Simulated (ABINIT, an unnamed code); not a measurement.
**CaF2 (Fluorite): zone-centre phonons**

Wanted: the vibrations of CaF2 (Fluorite) at Γ, by two programs.

Method: DFT LDA, scalar-relativistic, plane waves, PseudoDojo norm-conserving pseudopotentials, in ABINIT 10.8.3.

Experimental background.

For CaF2, fluorite (Bridgman-grown crystal machined into a cylinder, 81 K), “Microwave characterisation of CaF2 at cryogenic temperatures using a dielectric resonator technique” (2012, arxiv:1209.0110) gives, by TE011 dielectric resonator: static dielectric constant (real relative permittivity at 29.25 GHz, 81 K) 6.505 ± 0.026 [Microwave value at 29.25 GHz; uncertainty dominated by sample dimensions].

### Step 1. The starting structure

It takes space group Fm-3m (No. 225, cubic). Conventional cell: a = 5.321 Å, b = 5.321 Å, c = 5.321 Å, α = 90.00°, β = 90.00°, γ = 90.00°. Ca has 8 F at 2.30 Å nearest. F has 4 Ca at 2.30 Å nearest. Farther neighbours and most contacts between anions are not listed.

### Step 2. Relaxing the cell and atoms

The harmonic expansion needs vanishing forces, and a free crystal bears no stress, so cell and atoms are brought to rest. Stress is more sensitive to the basis than forces are: the last 3 Ha under the cutoff are smoothed with ecutsm, and the cutoff is raised above that of the later runs.

The starting cell comes from a relaxation made beforehand in the unnamed code (LDA, PseudoDojo NC).

relax.abi reads:

```
# relaxation
ionmov 2
optcell 2
dilatmx 1.08
ntime 40
tolmxf 1.0d-05
tolvrs 1.0d-14
prtwf 0
prtden 0
chksymtnons 0

# basis, mesh and filling
ecut 42.0
ecutsm 3.0
ngkpt 8 8 8
nshiftk 1
shiftk 0.0 0.0 0.0
istwfk *1
occopt 1
nband 12
nstep 100
diemac 9.0
prtebands 0
prtgsr 0
useylm 1

# cell and atoms
acell 3*1.0 Angstrom
rprim 
    0.0 2.660600521 2.660600521
    2.660600521 0.0 2.660600521
    2.660600521 2.660600521 0.0
ntypat 2
znucl 20 9
natom 3
typat 1 2 2
xred 
    0.0 0.0 0.0
    0.25 0.25 0.25
    0.75 0.75 0.75
pp_dirpath "./pseudo"
pseudos "Ca.upf, F.upf"
```

Launch:

```
> OMP_NUM_THREADS=1 mpirun -n 4 abinit relax.abi > relax.log
```

Numbers of over 12 decimals in the logs are rounded to 6 here.

relax.abo, the main output file:

```text
[banners, grids, parts of the stress and lines that vanish by symmetry left out]
- input  file    -> relax.abi
- output file    -> relax.abo
- root for input  files -> relaxi
[...]
Symmetries : space group Fm -3 m (#225); Bravais cF (face-center cubic)
[...]
mpw =        4184          nfft =      110592          nkpt =          29
[...]
== DATASET  1 ==================================================================
[...]
cutoff_energies: {ecut:  42.0, pawecutdg:  -1.0, }
[...]
ETOT  1  -87.934759606382    -8.793E+01 3.698E-01 2.270E+02
 ETOT  2  -88.076405091867    -1.416E-01 8.783E-04 1.190E+02
 ETOT  3  -88.100370021172    -2.396E-02 5.745E-04 1.859E+01
 ETOT  4  -88.102726183251    -2.356E-03 3.739E-05 1.484E+00
 ETOT  5  -88.102957394150    -2.312E-04 5.344E-06 3.393E-02
[...]
At SCF step   13       vres2   =  1.65E-15 < tolvrs=  1.00E-14 =>converged.
[...]
sigma(1 1)=  1.05981164E-06  sigma(3 2)=  0.00000000E+00
  sigma(2 2)=  1.05981164E-06  sigma(3 1)=  0.00000000E+00
  sigma(3 3)=  1.05981164E-06  sigma(2 1)=  0.00000000E+00
[...]
convergence: {deltae: -5.116E-12, res2:  1.652E-15, residm:  6.115E-18, diffor: null, }
etotal    :  -8.81029622E+01
[...]
ETOT  1  -88.102962026121    -8.810E+01 6.961E-09 1.376E-03
[...]
At SCF step   10       vres2   =  4.25E-16 < tolvrs=  1.00E-14 =>converged.
[...]
sigma(1 1)=  7.30510032E-07  sigma(3 2)=  0.00000000E+00
  sigma(2 2)=  7.30510032E-07  sigma(3 1)=  0.00000000E+00
  sigma(3 3)=  7.30510032E-07  sigma(2 1)=  0.00000000E+00
[...]
convergence: {deltae:  5.400E-13, res2:  4.253E-16, residm:  7.426E-20, diffor: null, }
etotal    :  -8.81029622E+01
[...]
ETOT  1  -88.102961282637    -8.810E+01 4.388E-10 6.766E-03
[...]
ETOT  9  -88.102962239485    -7.816E-13 1.271E-18 5.991E-14
 ETOT 10  -88.102962239483     2.387E-12 3.577E-19 1.810E-15
 At SCF step   10       vres2   =  1.81E-15 < tolvrs=  1.00E-14 =>converged.
[...]
sigma(1 1)= -3.11102892E-10  sigma(3 2)=  0.00000000E+00
  sigma(2 2)= -3.11102890E-10  sigma(3 1)=  0.00000000E+00
  sigma(3 3)= -3.11102892E-10  sigma(2 1)=  0.00000000E+00
[...]
convergence: {deltae:  2.387E-12, res2:  1.810E-15, residm:  3.577E-19, diffor: null, }
etotal    :  -8.81029622E+01
[...]
At Broyd/MD step   3, gradients are converged :
[...]
sigma(1 1)= -3.11102892E-10  sigma(3 2)=  0.00000000E+00
  sigma(2 2)= -3.11102890E-10  sigma(3 1)=  0.00000000E+00
  sigma(3 3)= -3.11102892E-10  sigma(2 1)=  0.00000000E+00
[...]
- sigma(1 1)= -9.15296308E-06  sigma(3 2)=  0.00000000E+00
- sigma(2 2)= -9.15296303E-06  sigma(3 1)=  0.00000000E+00
- sigma(3 3)= -9.15296308E-06  sigma(2 1)=  0.00000000E+00
[...]
fcart      3.4870149799E-32  3.4870149799E-32  3.4870149799E-32
           strten     -3.1110289171E-10 -3.1110288998E-10 -3.1110289171E-10
================================================================================

[key lines of the parts left out:]
pressure_GPa:   9.1530E-06
Total energy (etotal) [Ha]= -8.81029622394828E+01
```

Wall time 45 s (4 MPI ranks of Arm Neoverse V1, shared host).

Little changed from the start: no atom moved by 0.005 Å and no cell edge by 0.1 %.

Numbers from this step:

| Quantity | Value |
| --- | --- |
| volume per atom | 12.55 Å³ |
| pressure | 9.15e-6 GPa |

### Step 3. Ground state

First-order wavefunctions inherit every error of the ground state, hence the very tight tolvrs. The mesh is shifted off Γ, since shifted meshes converge sums over the zone faster.

gs.abi reads:

```
# ground state
tolvrs 1.0d-16
prtden 1
prtwf 1

# basis, mesh and filling
ecut 34.0
ngkpt 6 6 6
nshiftk 4
shiftk 
    0.5 0.5 0.5
    0.5 0.0 0.0
    0.0 0.5 0.0
    0.0 0.0 0.5
istwfk *1
occopt 1
nband 12
nstep 100
diemac 9.0
prtebands 0
prtgsr 0
useylm 1

# cell and atoms
acell 3*1.0 Angstrom
rprim 
    0.0 2.660328333 2.660328333
    2.660328333 0.0 2.660328333
    2.660328333 2.660328333 0.0
ntypat 2
znucl 20 9
natom 3
typat 1 2 2
xred 
    0.0 0.0 0.0
    0.25 0.25 0.25
    0.75 0.75 0.75
pp_dirpath "./pseudo"
pseudos "Ca.upf, F.upf"
```

Launch:

```
> OMP_NUM_THREADS=1 mpirun -n 4 abinit gs.abi > gs.log
```

gs.abo, the main output file:

```text
[banners, grids, parts of the stress and lines that vanish by symmetry left out]
- input  file    -> gs.abi
- output file    -> gs.abo
- root for input  files -> gsi
[...]
Symmetries : space group Fm -3 m (#225); Bravais cF (face-center cubic)
[...]
mpw =        2425          nfft =       64000          nkpt =          28
[...]
== DATASET  1 ==================================================================
[...]
cutoff_energies: {ecut:  34.0, pawecutdg:  -1.0, }
[...]
ETOT  1  -87.948059758364    -8.795E+01 2.956E-01 1.504E+02
 ETOT  2  -88.062882243545    -1.148E-01 4.409E-04 1.034E+02
 ETOT  3  -88.098368740420    -3.549E-02 8.597E-04 9.133E+00
 ETOT  4  -88.100441132637    -2.072E-03 3.624E-05 4.886E-01
 ETOT  5  -88.100575042245    -1.339E-04 2.797E-06 1.202E-02
[...]
ETOT 13  -88.100577875447    -1.876E-12 1.004E-18 1.212E-16
 ETOT 14  -88.100577875446     2.558E-13 3.537E-20 9.140E-17
 At SCF step   14       vres2   =  9.14E-17 < tolvrs=  1.00E-16 =>converged.
[...]
sigma(1 1)=  1.10839790E-04  sigma(3 2)=  0.00000000E+00
  sigma(2 2)=  1.10839790E-04  sigma(3 1)=  0.00000000E+00
  sigma(3 3)=  1.10839790E-04  sigma(2 1)=  0.00000000E+00
[...]
convergence: {deltae:  2.558E-13, res2:  9.140E-17, residm:  3.537E-20, diffor: null, }
etotal    :  -8.81005779E+01
[...]
sigma(1 1)=  1.10839790E-04  sigma(3 2)=  0.00000000E+00
  sigma(2 2)=  1.10839790E-04  sigma(3 1)=  0.00000000E+00
  sigma(3 3)=  1.10839790E-04  sigma(2 1)=  0.00000000E+00
[...]
- sigma(1 1)=  3.26101922E+00  sigma(3 2)=  0.00000000E+00
- sigma(2 2)=  3.26101922E+00  sigma(3 1)=  0.00000000E+00
- sigma(3 3)=  3.26101922E+00  sigma(2 1)=  0.00000000E+00
[...]
fcart      4.3587687212E-32 -4.3587687212E-32 -4.3587687212E-32
           strten      1.1083979024E-04  1.1083979024E-04  1.1083979024E-04
================================================================================

[key lines of the parts left out:]
pressure_GPa:  -3.2610E+00
```

It took 13 s on 4 MPI ranks; 50 s of CPU time.

Numbers from this step:

```yaml
pressure: -3.261 GPa
```

The cell stands at -3.3 GPa: the relaxation ran with a smoothed and higher cutoff and on another k mesh. A stress of this size shows a cutoff too low for these files.

### Step 4. The gap at rest

Empty bands on the ground state's density check that the gap assumed so far is there in this cell.

gap.abi reads:

```
# empty bands on the ground state's density
iscf -2
getden_filepath "gso_DEN"
tolwfr 1.0d-12
nbdbuf 2
prtwf 0

# basis, mesh and filling
ecut 34.0
ngkpt 8 8 8
nshiftk 1
shiftk 0.0 0.0 0.0
istwfk *1
occopt 1
nband 16
nstep 100
diemac 9.0
prtebands 0
prtgsr 0
useylm 1

# cell and atoms
acell 3*1.0 Angstrom
rprim 
    0.0 2.660328333 2.660328333
    2.660328333 0.0 2.660328333
    2.660328333 2.660328333 0.0
ntypat 2
znucl 20 9
natom 3
typat 1 2 2
xred 
    0.0 0.0 0.0
    0.25 0.25 0.25
    0.75 0.75 0.75
pp_dirpath "./pseudo"
pseudos "Ca.upf, F.upf"
```

Launch:

```
> OMP_NUM_THREADS=1 mpirun -n 4 abinit gap.abi > gap.log
```

gap.abo, the main output file:

```text
[banners, grids, parts of the stress and lines that vanish by symmetry left out]
- input  file    -> gap.abi
- output file    -> gap.abo
- root for input  files -> gapi
[...]
Symmetries : space group Fm -3 m (#225); Bravais cF (face-center cubic)
[...]
mpw =        2450          nfft =       64000          nkpt =          29
[...]
== DATASET  1 ==================================================================
[...]
cutoff_energies: {ecut:  34.0, pawecutdg:  -1.0, }
[...]
-outvars: echo values of variables after computation
            acell      1.8897261259E+00  1.8897261259E+00  1.8897261259E+00 Bohr
================================================================================
```

It took 15 s on 4 MPI ranks; 60 s of CPU time.

Read from the output:

```yaml
gap_on_the_k_mesh: 7.428 eV
```

In this cell the gap on the mesh is 7.4 eV, indirect (smallest direct 7.7 eV), so fixed occupations hold.

### Step 5. Linear response at Γ

The derivative of the wavefunctions by k comes first, since the response to a field is built on it; then the field and the displacements that symmetry doesn't supply are solved at q = 0.

It reads the wavefunctions written in step 3.

dfpt_gamma.abi reads:

```
ndtset 2

# common to the responses
getwfk_filepath "gso_WFK"
kptopt 2
nqpt 1
qpt 0.0 0.0 0.0
asr 0
chneut 0

# d/dk
rfelfd1 2
rfdir1 1 1 1
iscf1 -3
tolwfr1 1.0d-20

# displacements, field
rfphon2 1
rfatpol2 1 3
rfdir2 1 1 1
rfelfd2 3
getddk2 1
tolvrs2 1.0d-10
prtwf2 0

# basis, mesh and filling
ecut 34.0
ngkpt 6 6 6
nshiftk 4
shiftk 
    0.5 0.5 0.5
    0.5 0.0 0.0
    0.0 0.5 0.0
    0.0 0.0 0.5
istwfk *1
occopt 1
nband 12
nstep 100
diemac 9.0
prtebands 0
prtgsr 0
useylm 1

# cell and atoms
acell 3*1.0 Angstrom
rprim 
    0.0 2.660328333 2.660328333
    2.660328333 0.0 2.660328333
    2.660328333 2.660328333 0.0
ntypat 2
znucl 20 9
natom 3
typat 1 2 2
xred 
    0.0 0.0 0.0
    0.25 0.25 0.25
    0.75 0.75 0.75
pp_dirpath "./pseudo"
pseudos "Ca.upf, F.upf"
```

Launch:

```
> OMP_NUM_THREADS=1 mpirun -n 4 abinit dfpt_gamma.abi > dfpt_gamma.log
```

dfpt_gamma.abo, the main output file:

```text
[banners, grids, parts of the stress and lines that vanish by symmetry left out]
- input  file    -> dfpt_gamma.abi
- output file    -> dfpt_gamma.abo
- root for input  files -> dfpt_gammai
[...]
DATASET    1 : space group Fm -3 m (#225); Bravais cF (face-center cubic)
[...]
nfft =       64000          nkpt =         432
[...]
DATASET    2 : space group Fm -3 m (#225); Bravais cF (face-center cubic)
[...]
nfft =       64000          nkpt =         432
[...]
== DATASET  1 ==================================================================
[...]
cutoff_energies: {ecut:  34.0, pawecutdg:  -1.0, }
[...]
-  9.00000   7.00000  201202                  znucl, zion, pspdat
[...]
Perturbation : derivative vs k along direction   1
[...]
-ETOT  1  -27.425833990440     -2.743E+01 2.730E-01 0.000E+00
 ETOT  2  -27.558540528834     -1.327E-01 2.092E-03 0.000E+00
 ETOT  3  -27.560272358807     -1.732E-03 4.892E-05 0.000E+00
 ETOT  4  -27.560302973681     -3.061E-05 1.114E-06 0.000E+00
 ETOT  5  -27.560303614331     -6.406E-07 4.107E-08 0.000E+00
[...]
At SCF step   14   max residual=  9.99E-21 < tolwfr=  1.00E-20 =>converged.
[...]
Perturbation : derivative vs k along direction   2
[...]
-ETOT  1  -27.425833990030     -2.743E+01 2.730E-01 0.000E+00
[...]
At SCF step   14   max residual=  9.99E-21 < tolwfr=  1.00E-20 =>converged.
[...]
Perturbation : derivative vs k along direction   3
[...]
-ETOT  1  -27.425833989620     -2.743E+01 2.730E-01 0.000E+00
[...]
At SCF step   14   max residual=  9.99E-21 < tolwfr=  1.00E-20 =>converged.
[...]
1        1       0.6615554715   -0.0000000000
     1        2       0.3307777357   -0.0000000000
     1        3       0.3307777357   -0.0000000000
     2        1       0.3307777357   -0.0000000000
     2        2       0.6615554715   -0.0000000000
     2        3       0.3307777357   -0.0000000000
     3        1       0.3307777357   -0.0000000000
     3        2       0.3307777357   -0.0000000000
     3        3       0.6615554715   -0.0000000000
[...]
== DATASET  2 ==================================================================
[...]
cutoff_energies: {ecut:  34.0, pawecutdg:  -1.0, }
[...]
Perturbation : displacement of atom   1   along direction   1
[...]
-ETOT  1   5.873786     -2.228E+03 9.666E+00 2.429E+02
[...]
At SCF step   11       vres2   =  4.67E-12 < tolvrs=  1.00E-10 =>converged.
[...]
Perturbation : displacement of atom   2   along direction   1
[...]
-ETOT  1   6.538890     -4.913E+03 4.028E+00 2.418E+03
[...]
At SCF step   13       vres2   =  1.70E-11 < tolvrs=  1.00E-10 =>converged.
[...]
Perturbation : homogeneous electric field along direction   1
[...]
-ETOT  1  -30.208226566511     -3.021E+01 4.336E-01 5.049E+03
[...]
ETOT 11  -32.328435178597     -7.532E-13 2.595E-14 3.360E-09
 ETOT 12  -32.328435178599     -1.307E-12 3.957E-15 3.346E-12
 At SCF step   12       vres2   =  3.35E-12 < tolvrs=  1.00E-10 =>converged.
[...]
Dielectric tensor, in cartesian coordinates,
[...]
1    5   1    5         2.3646128124        -0.0000000000
   1    5   2    5        -0.0000000000        -0.0000000000
   1    5   3    5        -0.0000000000        -0.0000000000
   2    5   1    5        -0.0000000000        -0.0000000000
   2    5   2    5         2.3646128124        -0.0000000000
   2    5   3    5        -0.0000000000        -0.0000000000
   3    5   1    5        -0.0000000000        -0.0000000000
   3    5   2    5        -0.0000000000        -0.0000000000
   3    5   3    5         2.3646128124        -0.0000000000
  Effective charges, in cartesian coordinates,
[...]
1    1   1    5         2.3819026222         0.0000000000
   2    1   1    5        -0.0000000000         0.0000000000
   3    1   1    5         0.0000000000         0.0000000000
   1    2   1    5        -1.1898111029         0.0000000000
   2    2   1    5        -0.0000000000         0.0000000000
[...]
Effective charges, in cartesian coordinates,
[...]
2    5   1    3         0.0000000000         0.0000000000
   3    5   1    3        -0.0000000000         0.0000000000
   1    5   2    3         0.0000000000         0.0000000000
   2    5   2    3        -1.1898111064         0.0000000000
   3    5   2    3         0.0000000000         0.0000000000
   1    5   3    3        -0.0000000000         0.0000000000
   2    5   3    3         0.0000000000         0.0000000000
   3    5   3    3        -1.1898111064         0.0000000000
  Phonon wavevector (reduced coordinates) :  0.00000  0.00000  0.00000
 Phonon energies in Hartree :
[...]
Phonon frequencies in cm-1    :
-  3.026447E+00  3.026447E+00  3.026447E+00  2.787205E+02  2.787205E+02
-  2.787205E+02  3.420038E+02  3.420038E+02  3.420038E+02
  Phonon at Gamma, with non-analyticity in the
[...]
Phonon energies in Hartree :
[...]
Phonon frequencies in cm-1    :
-  3.026447E+00  3.026447E+00  3.029243E+00  2.787205E+02  2.787205E+02
-  3.420038E+02  3.420038E+02  3.420038E+02  4.881292E+02
  Phonon at Gamma, with non-analyticity in the
[...]
Phonon energies in Hartree :
[...]
Phonon frequencies in cm-1    :
-  3.026447E+00  3.026447E+00  3.029243E+00  2.787205E+02  2.787205E+02
-  3.420038E+02  3.420038E+02  3.420038E+02  4.881292E+02
  Phonon at Gamma, with non-analyticity in the
[...]
Phonon energies in Hartree :
[...]
Phonon frequencies in cm-1    :
-  3.026447E+00  3.026447E+00  3.029243E+00  2.787205E+02  2.787205E+02
-  3.420038E+02  3.420038E+02  3.420038E+02  4.881292E+02
[...]
fcart2     0.0000000000E+00  0.0000000000E+00  0.0000000000E+00
           strten2     0.0000000000E+00  0.0000000000E+00  0.0000000000E+00
================================================================================
```

It took 12 min on 4 MPI ranks.

Read from the output:

| Quantity | Value |
| --- | --- |
| miss of the charge sum rule | 0.002280 e |
| largest acoustic frequency at the zone centre before the sum rule | 3.03 cm⁻¹ |
| highest optical zone-centre mode (no LO-TO term) | 342 cm⁻¹ |
| lowest optical zone-centre mode | 278.7 cm⁻¹ |
| mean high-frequency dielectric constant | 2.365 |
| largest Born charge in size (third of the trace) | 2.382 e |

Born charge (rows field, columns displacement), before the sum rule (e), principal values of the symmetric part by kind of site:

| atom | atoms with these values | low | middle | high | mean |
| --- | --- | --- | --- | --- | --- |
| Ca1 | 1 | 2.38 | 2.38 | 2.38 | 2.38 |
| F2 | 2 | -1.19 | -1.19 | -1.19 | -1.19 |

In full for F2:

```
-1.19  0.00  0.00
 0.00 -1.19  0.00
 0.00  0.00 -1.19
```

High-frequency dielectric tensor:

```
2.36 0.00 0.00
0.00 2.36 0.00
0.00 0.00 2.36
```

The acoustic modes at Γ come out as far as 3.0 cm⁻¹ from zero, where they should vanish, a small numerical error; the Born charges miss their sum rule by 0.0023 e, which is good.

[end of part 1 of 2]

[Host names and launcher messages were left out of these logs when they were recorded.]

[Logs are printed without paths, hosts, clocks, repeated set-up lines and the standing remarks that a program may print on its own settings, such as how far it seeks lower states.]

[Hosts, paths, dates, database ids (printed as entryN), source tags and the programs' standing remarks are cut or masked in the printed files.]
